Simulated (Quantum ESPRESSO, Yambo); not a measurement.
# Excitons of ZnSe (Stilleite) on ever denser meshes, part 3 of 4

Aim: follow the lowest exciton of ZnSe (Stilleite) as the mesh is refined.

Quantum ESPRESSO 7.5 and Yambo 5.3.0; PBE and many-body steps on it, plane waves. Known limits of the many-body steps: not at the basis limit; no spin-orbit coupling in some runs; coarse k mesh; bindings not settled in the k mesh.

So far. Step 7 (Excitons): The lowest state lies at 1.722 eV, 0.194 eV under the direct gap. Step 8 (Empty states on the mesh, 6×6×6 mesh, 64 bands): On this mesh the gap is 1.167 eV.

## (10) k mesh (6×6×6)

This step: Bethe-Salpeter equation on PBE with a scissors shift with spin-orbit coupling, plane waves, norm-conserving pseudopotentials.

Contents of bse5.in:

```
optics
bss
bse
em1s
dipoles
rim_cut
RandQpts= 1000000
RandGvec= 1 RL
Chimod= "HARTREE"
BSKmod= "SEX"
BSEmod= "resonant"
BSSmod= "d"
BSENGexx= 20 Ry
BSENGBlk= 4 Ry
% BSEQptR
 1 | 1 |
%
% BSEBands
 41 | 46 |
%
% BEnRange
 0 | 4 | eV
%
% BDmRange
 0.1 | 0.1 | eV
%
BEnSteps= 81
% BLongDir
 1 | 0 | 0 |
%
% BndsRnXs
 27 | 64 |
%
NGsBlkXs= 4 Ry
% LongDrXs
 1 | 1 | 1 |
%
% KfnQP_E
 0.749 | 1.0 | 1.0 |
%
WRbsWF
FFTGvecs= 47 Ry
```

The run is started by

```console
$ OMP_NUM_THREADS=2 mpirun -n 4 yambo -F bse5.in -J bse5 -C bse5 > bse5.log
```

The program printed:

```text
 Yambo, version 5.3.0

 [02] CORE Variables Setup
 =========================

  [... cell, symmetries and grids as in the set-up ...]

  [02.05] Energies & Occupations
  ==============================

  [X] === General ===
  [X] Electronic Temperature                        :  0.000000  0.000000 [eV K]
  [X] Bosonic    Temperature                        :  0.000000  0.000000 [eV K]
  [X] Finite Temperature mode                       : no
  [X] El. density                                   :  0.96675E+24 [cm-3]
  [X] Fermi Level                                   :  8.910218 [eV]

  [X] === Gaps and Widths ===
  [X] Conduction Band Min                           :  1.166895 [eV]
  [X] Valence Band Max                              :  0.000000 [eV]
  [X] Filled Bands                                  :   44
  [X] Empty Bands                                   :   45   64
  [X] Direct Gap                                    :  1.166895 [eV]
  [X] Direct Gap localized at k                     :  1
  [X] Indirect Gap                                  :  1.166895 [eV]
  [X] Indirect Gap between kpts                     :  1  1
  [X] Last valence band width                       :  2.636154 [eV]
  [X] 1st conduction band width                     :  3.438107 [eV]

 [03] Transferred momenta grid and indexing
 ==========================================

 [BZ sampling] Q-grid is User defined and/or read from the database

 IBZ Q-points                                      :  16
 BZ  Q-points                                      :  216

 K/Q-points units:
 rlu = crystal or reduced units; cc = cartesian coordinates; iku = interal k-units

 Q [ 1]         [rlu]:  0.000000  0.000000  0.000000
 Q [ 2]         [rlu]:  0.34523E-17  0.34523E-17  0.16667
[...]
Global Gauge                                     : length
  X matrix size                                    :   59
  X band range                                     :   27   64
  X e/h energy range                               : -1.000000 -1.000000 [eV]
  X Time ordering                                  : T
  X Hxc Kernel                                     : HARTREE
  X Drude frequency                                :  0.000000  0.000000
  X poles                                          :  100.0000 [o/o]
  RL vectors in the sum                            :  1759
  [r,Vnl] included                                 : yes
  Field direction                                  :  0.577350E-5  0.577350E-5  0.577350E-5
  BZ energy Double Grid                            : no
  BZ energy DbGd points                            : 0
  BZ Q point size factor                           : -1.000000
  X Optical Averaged directions                    : none

 [08] Bethe Salpeter Equation driver
 ===================================

  [08.01] Bethe Salpeter Equation @q1
  ===================================

   [08.01.01] Transition pre-analysis @q1
   ======================================

   [08.01.02] Transition Groups build-up @q1
   =========================================

   [BSK] Transition groups (total):   32
   [BSK] Size (resonant):  1728
   [BSK]         (total):  1728
   [BSK] N. of matrices :  1

   [08.01.03] Loading Dipoles @q1
   ==============================

   [08.01.04] Independent Particles properties @q1
   ===============================================

   ==========================================================

   [BSE] Exchange components :   531
   [BSE] Correlation components :   59  259

    [08.01.05.01] Screened interaction header I/O
    =============================================

    [08.01.05.02] Main kernel loop
    ==============================

    [08.01.05.03] Wave-Function Phases
    ==================================

    [BSE] WF phases found       :  34.54861 [o/o]

   [08.01.06] BSE solver(s) @q1
   ============================

   [08.01.07] Diago Solver @q1
   ===========================

 [11] Game Over & Game summary
```

Numbers from this step:

```yaml
transitions_in_the_window: 1728
direct_gap_of_the_transition_levels: 1.916 eV
lowest_state: 1.718 eV
first_strong_exciton_over_a_fiftieth_of_the_strongest_listed: 1.722 eV
binding_of_the_lowest_state_below_the_direct_gap: 0.1977 eV
coulomb_term_of_one_mesh_cell: 0.2225 eV
```

The binding is 0.89 times the screened Coulomb term of one mesh cell (0.22 eV), so it is not shown settled.

The lowest state lies at 1.718 eV, 0.198 eV under the direct gap.

Field along x; broadening 0.1 eV; transition window only. Limits: finite bands, cutoff and mesh; exciton not shown settled in the k mesh. The ε₂ by photon energy; read off at these points:

| photon energy (eV) | BSE | no electron-hole interaction |
| --- | --- | --- |
| 0.00 | 0.0879 | 0.0639 |
| 0.10 | 0.0952 | 0.0684 |
| 0.20 | 0.104 | 0.0736 |
| 0.30 | 0.114 | 0.0795 |
| 0.45 | 0.132 | 0.0902 |
| 0.55 | 0.148 | 0.0990 |
| 0.65 | 0.167 | 0.109 |
| 0.75 | 0.192 | 0.122 |
| 0.85 | 0.225 | 0.138 |
| 0.95 | 0.269 | 0.159 |
| 1.10 | 0.373 | 0.202 |
| 1.20 | 0.491 | 0.245 |
| 1.30 | 0.693 | 0.309 |
| 1.40 | 1.08 | 0.409 |
| 1.50 | 1.97 | 0.580 |
| 1.60 | 4.50 | 0.914 |
| 1.70 | 10.5 | 1.69 |
| 1.75 | 10.3 | 2.50 |
| 1.85 | 4.32 | 6.37 |
| 1.95 | 1.97 | 8.16 |
| 2.05 | 1.17 | 3.35 |
| 2.15 | 0.848 | 1.54 |
| 2.25 | 0.707 | 0.914 |
| 2.40 | 0.659 | 0.579 |
| 2.50 | 0.698 | 0.498 |
| 2.60 | 0.796 | 0.469 |
| 2.70 | 0.976 | 0.477 |
| 2.80 | 1.30 | 0.519 |
| 2.90 | 1.94 | 0.602 |
| 3.05 | 5.00 | 0.866 |
| 3.15 | 11.5 | 1.26 |
| 3.20 | 13.3 | 1.61 |
| 3.25 | 11.3 | 2.17 |
| 3.35 | 10.5 | 4.75 |
| 3.40 | 11.8 | 7.01 |
| 3.45 | 10.9 | 7.93 |
| 3.55 | 7.34 | 5.71 |
| 3.70 | 11.0 | 7.14 |
| 3.75 | 12.8 | 5.64 |
| 3.80 | 11.2 | 4.70 |
| 3.90 | 10.3 | 5.77 |
| 3.95 | 11.9 | 7.90 |
| 4.00 | 11.0 | 9.87 |

The window of bands is narrower than in the first exciton run, so this row is not like for like with it.

## (11) Empty states on the mesh, 8×8×8 mesh, 64 bands

This step: Quantum ESPRESSO 7.5; DFT, PBE with spin-orbit coupling, plane waves, norm-conserving pseudopotentials.

Contents of pw.in:

```
&control
  calculation = 'nscf'
  prefix = 'x'
  outdir = 'o'
  pseudo_dir = 'pseudo'
/
&system
  ibrav = 0
  nat = 2
  ntyp = 2
  ecutwfc = 104.0
  nbnd = 64
  force_symmorphic = .true.
  noncolin = .true.
  lspinorb = .true.
/
&electrons
  conv_thr = 1e-9
  electron_maxstep = 80
  diago_full_acc = .true.
  diago_thr_init = 5e-6
/
ATOMIC_SPECIES
  Zn 65.38 Zn.upf
  Se 78.971 Se.upf
CELL_PARAMETERS angstrom
  -0.0000000000 2.8338000000 2.8338000000
  2.8338000000 -0.0000000000 2.8338000000
  2.8338000000 2.8338000000 0.0000000000
ATOMIC_POSITIONS crystal
  Zn 0.0000000000 0.0000000000 0.0000000000
  Se 0.2500000000 0.2500000000 0.2500000000
K_POINTS automatic
  8 8 8 0 0 0
```

The run is started by

```console
$ OMP_NUM_THREADS=1 mpirun -n 8 pw.x -nk 4 -in pw.in > pw.out
```

The program printed:

```text
[banner, memory and clock lines left out]
Program PWSCF v.7.5 starts

     Atomic positions and unit cell read from directory:
     o/x.save/

     Message from routine setup:
     using ibrav=0 with symmetry is DISCOURAGED, use correct ibrav instead

     bravais-lattice index     =            0
     lattice parameter (alat)  =       7.5733  a.u.
     unit-cell volume          =     307.1384 (a.u.)^3
     number of atoms/cell      =            2
     number of atomic types    =            2
     number of electrons       =        44.00
[...]
k = 0.1768 0.1768-0.1768 (  5492 PWs)   bands (ev):

  -198.3538-198.3538-141.8272-141.8272-135.9557-135.9557-135.9557-135.9557
  -116.4246-116.4246 -72.6620 -72.6620 -69.5972 -69.5972 -69.5972 -69.5972
[...]
15.2738  15.2761  15.3569  15.3569  19.2340  19.2340  19.2455  19.2551
    19.5093  19.5093  22.7719  22.7719  25.8386  25.8386  25.8606  25.8641

          k = 0.2652 0.2652-0.2652 (  5516 PWs)   bands (ev):

     [... further k-points ...]

     highest occupied, lowest unoccupied level (ev):     8.9102   10.0771

     XML data file, pseudopotentials, collected wavefunctions
```

The job ended after 16 s (8 MPI ranks; peak memory 0.66 GiB).

Numbers from this step:

```yaml
gap: 1.167 eV
k_of_the_valence_top: 0, 0, 0
k_of_the_conduction_bottom: 0, 0, 0
least_direct_gap: 1.167 eV
k_points_computed: 29
lowest_point_of_the_top_converged_band_above_the_valence_top: 12.95 eV
```

On this mesh the gap is 1.167 eV.

## (12) Conversion and set-up

This step: Yambo 5.3.0; conversion and set-up on PBE with spin-orbit coupling, plane waves, norm-conserving pseudopotentials.

The run is started by

```console
$ (cd o/x.save; p2y > p2y.log; mv SAVE ../..); yambo > setup.log
```

The program printed:

```text
 Yambo, version 5.3.0

 [02] CORE Variables Setup
 =========================

  [02.01] Unit cells
  ==================

  Cell kind             :  FCC
  Atoms in the cell     :  Zn  Se
  number of Zn atoms    :  1
  number of Se atoms    :  1

  List of atomic masses
  Mass of Zn    :  65.38000
  Mass of Se    :  78.97100

  List of atomic coordinates    : [cc]
  Zn1       :  0.000000  0.000000  0.000000  order 1
  Se1       :  2.677553  2.677553  2.677553  order 2

  Alat factors          :  5.355106  5.355106  5.355106 [a.u.]
  Direct lattice volume :  307.1384 [a.u.]
[...]
Q [ 1]         [rlu]:  0.000000  0.000000  0.000000
 Q [ 2]         [rlu]:  0.16821E-17  0.16821E-17  0.12500
 Q [ 3]         [rlu]:  0.33641E-17  0.33641E-17  0.25000
[...]
Q [ 8]         [rlu]: -0.10514E-16  0.12500      0.37500
 Q [ 9]         [rlu]: -0.14510E-16  0.12500      0.50000
 Q [10]         [rlu]: -0.67283E-17  0.12500     -0.37500
     [... 17 further rows ...]
 Q [28]         [rlu]:  0.125000 -0.500000 -0.375000
 Q [29]         [rlu]:  0.250000 -0.500000 -0.250000

  [03.01] X indexes
  =================

   [03.01.01] Sigma indexes
   ========================

 [06] Game Over & Game summary
```

## (13) k mesh (8×8×8)

This step: Bethe-Salpeter equation on PBE with a scissors shift with spin-orbit coupling, plane waves, norm-conserving pseudopotentials.

bse7.in is the same as bse5.in of step 10.

The run is started by

```console
$ OMP_NUM_THREADS=2 mpirun -n 4 yambo -F bse7.in -J bse7 -C bse7 > bse7.log
```

The program printed:

```text
 Yambo, version 5.3.0

 [02] CORE Variables Setup
 =========================

  [... cell, symmetries and grids as in the set-up ...]

  [02.05] Energies & Occupations
  ==============================

  [X] === General ===
  [X] Electronic Temperature                        :  0.000000  0.000000 [eV K]
  [X] Bosonic    Temperature                        :  0.000000  0.000000 [eV K]
  [X] Finite Temperature mode                       : no
  [X] El. density                                   :  0.96675E+24 [cm-3]
  [X] Fermi Level                                   :  8.910218 [eV]

  [X] === Gaps and Widths ===
  [X] Conduction Band Min                           :  1.166895 [eV]
  [X] Valence Band Max                              :  0.000000 [eV]
  [X] Filled Bands                                  :   44
  [X] Empty Bands                                   :   45   64
  [X] Direct Gap                                    :  1.166895 [eV]
  [X] Direct Gap localized at k                     :  1
  [X] Indirect Gap                                  :  1.166895 [eV]
  [X] Indirect Gap between kpts                     :  1  1
  [X] Last valence band width                       :  2.753962 [eV]
  [X] 1st conduction band width                     :  4.094379 [eV]

 [03] Transferred momenta grid and indexing
 ==========================================

 [BZ sampling] Q-grid is User defined and/or read from the database

 IBZ Q-points                                      :  29
 BZ  Q-points                                      :   512

 K/Q-points units:
 rlu = crystal or reduced units; cc = cartesian coordinates; iku = interal k-units

 Q [ 1]         [rlu]:  0.000000  0.000000  0.000000
 Q [ 2]         [rlu]:  0.16821E-17  0.16821E-17  0.12500
[...]
X matrix size                                    :   59
  X band range                                     :   27   64
  X e/h energy range                               : -1.000000 -1.000000 [eV]
  X Time ordering                                  : T
  X Hxc Kernel                                     : HARTREE
  X Drude frequency                                :  0.000000  0.000000
  X poles                                          :  100.0000 [o/o]
  RL vectors in the sum                            :  1759
  [r,Vnl] included                                 : yes
  Field direction                                  :  0.577350E-5  0.577350E-5  0.577350E-5
  BZ energy Double Grid                            : no
  BZ energy DbGd points                            : 0
  BZ Q point size factor                           : -1.000000
  X Optical Averaged directions                    : none

 [08] Bethe Salpeter Equation driver
 ===================================

  [08.01] Bethe Salpeter Equation @q1
  ===================================

   [08.01.01] Transition pre-analysis @q1
   ======================================

   [08.01.02] Transition Groups build-up @q1
   =========================================

   [BSK] Transition groups (total):   58
   [BSK] Size (resonant):   4096
   [BSK]         (total):   4096
   [BSK] N. of matrices :  1

   [08.01.03] Loading Dipoles @q1
   ==============================

   [08.01.04] Independent Particles properties @q1
   ===============================================

   ==========================================================

   [BSE] Exchange components :   531
   [BSE] Correlation components :    59   331

    [08.01.05.01] Screened interaction header I/O
    =============================================

    [08.01.05.02] Main kernel loop
    ==============================

    [08.01.05.03] Wave-Function Phases
    ==================================

    [BSE] WF phases found       :  43.84579 [o/o]

   [08.01.06] BSE solver(s) @q1
   ============================

   [08.01.07] Diago Solver @q1
   ===========================

 [11] Game Over & Game summary
```

This step gave:

```yaml
transitions_in_the_window: 4096
direct_gap_of_the_transition_levels: 1.916 eV
lowest_state: 1.744 eV
first_strong_exciton_over_a_fiftieth_of_the_strongest_listed: 1.746 eV
binding_of_the_lowest_state_below_the_direct_gap: 0.1717 eV
coulomb_term_of_one_mesh_cell: 0.1943 eV
```

The binding is 0.88 times the screened Coulomb term of one mesh cell (0.19 eV), so it is not shown settled.

The lowest state lies at 1.744 eV, 0.172 eV under the direct gap.

The ε₂ has structure finer than the step of the table below, so its rows give means over 0.2 eV, whole bins alone (the curve runs from 0 to 4 eV). Peaks (eV: height): BSE 1.75: 4.93, 2.85: 6.96, 3.80: 14.1; no electron-hole interaction 1.90: 3.81, 3.05: 4.13.

Field along x; broadening 0.1 eV; transition window only. Limits: finite bands, cutoff and mesh; exciton not shown settled in the k mesh. Table of ε₂ by photon energy; means over each step:

| photon energy (eV) | BSE | no electron-hole interaction |
| --- | --- | --- |
| 0.2 | 0.0753 | 0.0537 |
| 0.4 | 0.0882 | 0.0614 |
| 0.6 | 0.106 | 0.0716 |
| 0.8 | 0.133 | 0.0859 |
| 1.0 | 0.177 | 0.107 |
| 1.2 | 0.267 | 0.145 |
| 1.4 | 0.524 | 0.224 |
| 1.6 | 1.97 | 0.473 |
| 1.8 | 3.54 | 1.97 |
| 2.0 | 0.982 | 2.45 |
| 2.2 | 0.593 | 0.642 |
| 2.4 | 0.703 | 0.403 |
| 2.6 | 1.43 | 0.458 |
| 2.8 | 5.10 | 0.870 |
| 3.0 | 5.44 | 3.00 |
| 3.2 | 3.88 | 3.32 |
| 3.4 | 3.63 | 2.35 |
| 3.6 | 10.3 | 1.78 |
| 3.8 | 12.8 | 4.65 |

The window of bands is narrower than in the first exciton run, so this row is not like for like with it.

(Continued in part 4 of 4.)

[Paths, hosts, dates, memory and timing lines, banners, echoed tables and standing remarks are left out of the program output.]

[Logs are printed without paths, hosts, clocks, repeated set-up lines and the standing remarks that a program may print on its own settings, such as how far it seeks lower states.]

[Runs of the session that timed out or met a known fault of the program may be left out.]

[Hosts, paths, dates, database ids (printed as entryN), source tags and the programs' standing remarks are cut or masked in the printed files.]
